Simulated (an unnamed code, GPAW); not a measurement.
# NaHgF3 (model structure): what the settings do to the optical spectrum

Aim: to see which settings the spectrum of NaHgF3 (model structure) depends on. The cell was made here by substitution or stacking, whether or not such a phase is known. It was built so: All Cd replaced by Hg and K replaced by Na in the Pm-3m structure of KCdF3. The cell is first relaxed with the unnamed code.

Calculated with GPAW 26.7.0; DFT, PBE, plane-wave PAW (GPAW data sets), scalar-relativistic, RPA, optical limit.

Report form: the programs' logs are mostly left out.

## 1. Starting point

The structure is cubic, space group Pm-3m (No. 221). Conventional cell: a = 4.009 Å, b = 4.009 Å, c = 4.009 Å, α = 90.00°, β = 90.00°, γ = 90.00°. Hg has 6 F at 2.00 Å nearest. Nearest to Na lie 12 F at 2.83 Å. Nearest to F lie 2 Hg at 2.00 Å and 4 Na at 2.83 Å. All Cd replaced by Hg and K replaced by Na in the Pm-3m structure of KCdF3. Farther neighbours and most contacts between anions are not listed.

## 2. Relaxation

The structure was built or cut out here, so it is relaxed before any spectrum is computed.

This step: DFT, PBE, plane-wave PAW, default files, scalar-relativistic, relaxation (unnamed code).

input.yaml reads:

```yaml
crystal:
  lattice:
    - [4.00901928, 0.0, 0.0]
    - [0.0, 4.00901928, 0.0]
    - [0.0, 0.0, 4.00901928]
  atoms:
    - { symbol: Hg, position: [0.5, 0.5, 0.5] }
    - { symbol: Na, position: [0.0, 0.0, 0.0] }
    - { symbol: F, position: [0.5, 0.5, 0.0] }
    - { symbol: F, position: [0.5, 0.0, 0.5] }
    - { symbol: F, position: [0.0, 0.5, 0.5] }
kpoints:
  mp_grid: { grid: [6, 6, 6] }
scf:
  occupations: { method: fermi_dirac, width: 0.05 }
hamiltonian:
  xc: pbe
output:
  forces: true
  stress: true
relax:
  f_tol: 0.02
  max_steps: 50
  cell: {}
```

On the command line:

```console
$ dft run input.yaml --threads 1 --pin off --max-ram 4096MiB --backend cpu --events-out ev --progress --plain --runs-dir out
```

Wall time 16 s (1 thread of Intel Xeon 6975P-C (Granite Rapids), shared host); peak memory 0.42 GiB.

The steps of the relaxation:

```csv
step,energy less that of the first step (eV),largest force component (eV/Å),pressure (GPa),volume (Å³)
1,0.0000,0.0000,50.41,64.43
2,-2.0843,0.0000,20.83,74.32
3,-2.7267,0.0000,4.04,83.30
4,-2.7539,0.0000,0.29,85.79
5,-2.7536,0.0000,0.00,85.99
6*,-3.1488,0.0000,6.40,85.99
7,-3.2576,0.0000,2.62,90.50
8,-3.2713,0.0000,0.36,93.93
9,-3.2686,0.0000,0.03,94.49
10*,-3.3098,0.0000,0.22,94.49
11,-3.3091,0.0000,0.01,94.86
12*,-3.3100,0.0000,0.01,94.86
```

Relaxation steps marked * repeat the geometry before them on a plane-wave basis chosen anew for their cell, so energy and pressure can jump there.

Forces are held to the 48 operations that the run works with; a distortion that breaks them can't arise in this run.

```csv
cell as run,before,after,change
a (Å),4.009,4.561,+13.8 %
b (Å),4.009,4.561,+13.8 %
c (Å),4.009,4.561,+13.8 %
volume (Å³/atom),12.89,18.97,+47.2 %
```

The relaxed structure:

```xyz
5
Lattice="4.5606 0.0000 0.0000 0.0000 4.5606 0.0000 0.0000 0.0000 4.5606" Properties=species:S:1:pos:R:3 pbc="T T T"
Hg    2.2803    2.2803    2.2803
Na    0.0000    0.0000    0.0000
F     2.2803    2.2803    0.0000
F     2.2803    0.0000    2.2803
F     0.0000    2.2803    2.2803
```

The relaxation ends with a pressure of 0.01 GPa.

## 3. Ground state

First the ground state: is it a metal or has it a gap?

This step: DFT, PBE, plane-wave PAW (GPAW data sets), scalar-relativistic, ground state (GPAW 26.7.0).

gs.py reads:

```python
from ase import Atoms
from ase.dft.bandgap import bandgap
from gpaw import GPAW, PW, FermiDirac

atoms = Atoms(['Hg', 'Na', 'F', 'F', 'F'],
              cell=[[4.560591286900, 0.000000000000, 0.000000000000],
                    [0.000000000000, 4.560591286900, 0.000000000000],
                    [0.000000000000, 0.000000000000, 4.560591286900]],
              scaled_positions=[[0.500000000000, 0.500000000000, 0.500000000000],
                                [1.000000000000, 0.000000000000, 0.000000000000],
                                [0.500000000000, 0.500000000000, 0.000000000000],
                                [0.500000000000, 1.000000000000, 0.500000000000],
                                [0.000000000000, 0.500000000000, 0.500000000000]],
              pbc=[True, True, True])
atoms.calc = GPAW(mode=PW(400), xc='PBE', kpts={'size': (5, 5, 5), 'gamma': True},
                  occupations=FermiDirac(0.05), maxiter=150, txt='gs.txt')
print('energy (eV)', atoms.get_potential_energy())
print('Fermi level (eV)', atoms.calc.get_fermi_level())
print('valence electrons', atoms.calc.get_number_of_electrons())
print('gap (eV)', bandgap(atoms.calc, output=None)[0])
print('direct gap (eV)', bandgap(atoms.calc, direct=True, output=None)[0])
atoms.calc.write('gs.gpw')
```

On the command line:

```console
$ OMP_NUM_THREADS=1 python gs.py
```

This step gave:

* energy: -13.10 eV
* Fermi energy: 0.4197 eV
* gap on the k-mesh: 0.7402 eV
* direct gap on the mesh: 2.911 eV
* electrons: 46

There is a gap, 0.74 eV on this mesh (points off the mesh can give less), so no carriers' term is needed.

## 4. Bands for the response

At the fixed density, many empty bands are solved on the mesh of the response, since the spectrum sums over them.

This step: DFT, PBE, plane-wave PAW (GPAW data sets), scalar-relativistic, bands at fixed density (GPAW 26.7.0).

nscf.py reads:

```python
from ase.dft.bandgap import bandgap
from gpaw import GPAW, FermiDirac

calc = GPAW('gs.gpw').fixed_density(kpts={'size': (6, 6, 6), 'gamma': True}, nbands=61, convergence={'bands': 55},
                                    occupations=FermiDirac(0.001), txt='nscf.txt')
print('gap (eV)', bandgap(calc, output=None)[0])
print('direct gap (eV)', bandgap(calc, direct=True, output=None)[0])
print('top band over the Fermi level (eV)', min(calc.get_eigenvalues(kpt=k)[54] for k in range(len(calc.get_ibz_k_points()))) - calc.get_fermi_level())
calc.write('full.gpw', mode='all')
```

On the command line:

```console
$ OMP_NUM_THREADS=1 python nscf.py
```

Read-outs, printed or worked out from the files:

| Item | Value |
| --- | --- |
| gap on the k-mesh | 0.4876 eV |

## 5. Dielectric function, RPA

Transitions between filled and empty bands, summed over the zone, give the optical response, so mesh, band count and broadening shape it.

The induced potential is part of this response.

This step: DFT, PBE, plane-wave PAW (GPAW data sets), scalar-relativistic, RPA, optical limit (GPAW 26.7.0).

df.py reads:

```python
from gpaw.response.df import DielectricFunction

df = DielectricFunction('full.gpw', frequencies={'type': 'nonlinear', 'domega0': 0.03, 'omega2': 8},
                        ecut=50,
                        eta=0.15,
                        nbands=55,
                        txt='df.txt')
for direction in ['x']:
    df.get_dielectric_function(xc='RPA', direction=direction, filename=f'df_{direction}.csv')
```

On the command line:

```console
$ OMP_NUM_THREADS=1 python df.py
```

This step gave:

| Item | Value |
| --- | --- |
| electronic dielectric constant ε∞, mean over x, y and z (by symmetry where fewer were run) | 2.638 |

The Im ε, E ∥ x has structure finer than the step of the table below, so its rows give means over 1 eV, whole bins alone (the curve runs from 0 to 24.7 eV). Peaks (eV: height): 4.0: 3.54, 4.7: 2.51, 8.2: 1.11, 11.7: 1.19.

Sum at mesh points, not converged in k; values under the direct gap are tails of Lorentzian lines. The Im ε, E ∥ x by photon energy; means over each step:

```csv
photon energy (eV),"Im ε, E ∥ x"
1,0.0215
2,0.0746
3,0.831
4,2.50
5,1.72
6,0.934
7,0.711
8,0.977
9,0.804
10,0.972
11,0.829
12,1.02
13,1.02
14,0.866
15,0.563
16,0.653
17,0.599
18,0.476
19,0.502
20,0.522
21,0.501
22,0.409
23,0.416
24,0.391
```

## 6. Scissors of 2 eV

The gap is opened by hand; the transitions move up and the static response falls.

Changes to df.py since step 5:

```diff
@@ -6,2 +6,3 @@
                         nbands=55,
+                        eshift=2,
                         txt='df.txt')
```

On the command line:

```console
$ OMP_NUM_THREADS=1 python df.py
```

Numbers from this step:

| Quantity | Value |
| --- | --- |
| electronic dielectric constant ε∞, mean over x, y and z (by symmetry where fewer were run) | 2.242 |

The Im ε has structure finer than the step of the table below, so its rows give means over 1 eV, whole bins alone (the curve runs from 0 to 24.7 eV). Peaks (eV: height): base run 4.0: 3.54, 4.7: 2.51, 8.2: 1.11, 11.7: 1.19; scissors of 2 eV 6.0: 3.54, 6.7: 2.52, 10.2: 1.11, 13.7: 1.19.

The runs together. Table of Im ε by photon energy; means over each step:

```csv
photon energy (eV),base run,scissors of 2 eV
1,0.0215,0.00625
2,0.0746,0.0147
3,0.831,0.0306
4,2.50,0.0808
5,1.72,0.836
6,0.934,2.50
7,0.711,1.72
8,0.977,0.935
9,0.804,0.714
10,0.972,0.980
11,0.829,0.807
12,1.02,0.976
13,1.02,0.832
14,0.866,1.02
15,0.563,1.02
16,0.653,0.869
17,0.599,0.565
18,0.476,0.656
19,0.502,0.603
20,0.522,0.480
21,0.501,0.505
22,0.409,0.526
23,0.416,0.504
24,0.391,0.411
```

ε∞ goes from 2.64 to 2.24.

## 7. Tetrahedron sum

Another way to do the sum over the zone.

Changes to df.py since step 6:

```diff
@@ -6,3 +6,3 @@
                         nbands=55,
-                        eshift=2,
+                        integrationmode='tetrahedron integration',
                         txt='df.txt')
```

On the command line:

```console
$ OMP_NUM_THREADS=1 python df.py
```

Numbers from this step:

* electronic dielectric constant ε∞, mean over x, y and z (by symmetry where fewer were run): 2.628

The tetrahedron sum gives smoother curves; where it departs from the point sum, at least one of the two isn't converged on this mesh.

The Im ε has structure finer than the step of the table below, so its rows give means over 1 eV, whole bins alone (the curve runs from 0 to 24.7 eV). Peaks (eV: height): base run 4.0: 3.54, 4.7: 2.51, 8.2: 1.11, 11.7: 1.19; tetrahedron sum 4.2: 3.19, 8.2: 1.21, 12.3: 1.11.

The runs together. The Im ε by photon energy; means over each step:

```csv
photon energy (eV),base run,tetrahedron sum
1,0.0215,0.0197
2,0.0746,0.0634
3,0.831,0.577
4,2.50,2.69
5,1.72,1.84
6,0.934,0.907
7,0.711,0.681
8,0.977,1.03
9,0.804,0.800
10,0.972,1.02
11,0.829,0.866
12,1.02,1.06
13,1.02,1.04
14,0.866,0.838
15,0.563,0.560
16,0.653,0.646
17,0.599,0.616
18,0.476,0.477
19,0.502,0.486
20,0.522,0.526
21,0.501,0.491
22,0.409,0.421
23,0.416,0.433
24,0.391,0.366
```

ε∞ goes from 2.64 to 2.63.

## 8. ALDA kernel

ALDA on top of RPA lets exchange and correlation respond too.

This step: DFT, PBE, plane-wave PAW (GPAW data sets), scalar-relativistic, linear-response TDDFT with the ALDA kernel, optical limit (GPAW 26.7.0).

df.py reads:

```python
from gpaw.response.df import DielectricFunction

df = DielectricFunction('full.gpw', frequencies={'type': 'nonlinear', 'domega0': 0.03, 'omega2': 8},
                        ecut=50,
                        eta=0.15,
                        nbands=55,
                        txt='df.txt')
for direction in ['x']:
    df.get_dielectric_function(xc='ALDA', direction=direction, filename=f'df_{direction}.csv')
```

On the command line:

```console
$ OMP_NUM_THREADS=1 python df.py
```

This step gave:

```
electronic dielectric constant ε∞, mean over x, y and z (by symmetry where fewer were run) : 2.666
```

The Im ε has structure finer than the step of the table below, so its rows give means over 0.5 eV, whole bins alone (the curve runs from 0 to 24.7 eV). Peaks (eV: height): base run 4.02: 3.54, 4.70: 2.51, 8.21: 1.11, 11.71: 1.19; ALDA kernel 4.02: 3.55, 4.70: 2.52, 8.21: 1.15, 11.71: 1.25.

The runs together. Im ε against photon energy; means over each step:

```csv
photon energy (eV),base run,ALDA kernel
0.5,0.00946,0.00954
1.0,0.0209,0.0211
1.5,0.0376,0.0380
2.0,0.0687,0.0693
2.5,0.162,0.164
3.0,0.629,0.640
3.5,1.95,1.97
4.0,2.99,3.00
4.5,2.14,2.14
5.0,1.63,1.63
5.5,1.18,1.17
6.0,0.953,0.949
6.5,0.727,0.719
7.0,0.703,0.713
7.5,0.871,0.904
8.0,1.02,1.07
8.5,0.773,0.780
9.0,0.838,0.867
9.5,0.904,0.953
10.0,0.952,1.02
10.5,0.982,1.02
11.0,0.764,0.797
11.5,1.01,1.07
12.0,0.991,1.05
12.5,0.994,1.06
13.0,0.970,1.02
13.5,1.08,1.14
14.0,0.880,0.921
14.5,0.629,0.672
15.0,0.575,0.618
15.5,0.497,0.544
16.0,0.680,0.748
16.5,0.712,0.762
17.0,0.574,0.609
17.5,0.571,0.592
18.0,0.466,0.477
18.5,0.421,0.453
19.0,0.504,0.537
19.5,0.542,0.572
20.0,0.481,0.516
20.5,0.605,0.627
21.0,0.495,0.494
21.5,0.398,0.405
22.0,0.405,0.418
22.5,0.450,0.463
23.0,0.417,0.416
23.5,0.373,0.385
24.0,0.395,0.407
```

ε∞ goes from 2.64 to 2.67.

## 9. Runs side by side

Results by setting:

```csv
no.,run,"electronic dielectric constant ε∞, mean over x, y and z (by symmetry where fewer were run)"
1,"dielectric function, RPA",2.638
2,scissors of 2 eV,2.242
3,tetrahedron sum,2.628
4,ALDA kernel,2.666
```

## 10. Results

```
electronic dielectric constant ε∞, mean over x, y and z (by symmetry where fewer were run) (RPA) : 2.64
```

**Reading.** ε∞ moves most in “scissors of 2 eV” (-15 %) and “ALDA kernel” (+1 %). It changes by under 1 % in “tetrahedron sum”. On the mesh the gap is 0.49 eV and the least direct gap 2.91 eV, so on this mesh the band edges lie at different points. Across the runs of step 9 the electronic dielectric constant ε∞, mean over x, y and z (by symmetry where fewer were run) runs from 2.24 (scissors of 2 eV) to 2.67 (ALDA kernel). In the base spectrum excitons and phonon-assisted transitions are missing; PBE gaps are as a rule too small, which pulls the onset down and ε∞ up, while the missing spin-orbit coupling works the other way with such heavy atoms. Spin-orbit coupling is left out although heavy atoms are present. The curves end at 25 eV, about where the summed bands run out. The cell grew by 47 % in the relaxation, which can come from the guessed start or, where layers or molecules are weakly bound, from the missing dispersion term; a larger cell lowers ε. In this version of GPAW the matrix elements of the optical limit are incomplete, which can lower ε − 1 by up to a tenth where first-row anions or d states rule, and shift it by more in d metals. In the base run the sum runs over mesh points 0.23 Å⁻¹ apart with no interpolation, so peaks are partly noise of the mesh and static values carry its error.

[Machine, clock and banner lines and Python warnings are left out of the logs.]

[Logs are printed without paths, hosts, clocks, repeated set-up lines and the standing remarks that a program may print on its own settings, such as how far it seeks lower states.]

[Hosts, paths, dates, database ids (printed as entryN), source tags and the programs' standing remarks are cut or masked in the printed files.]
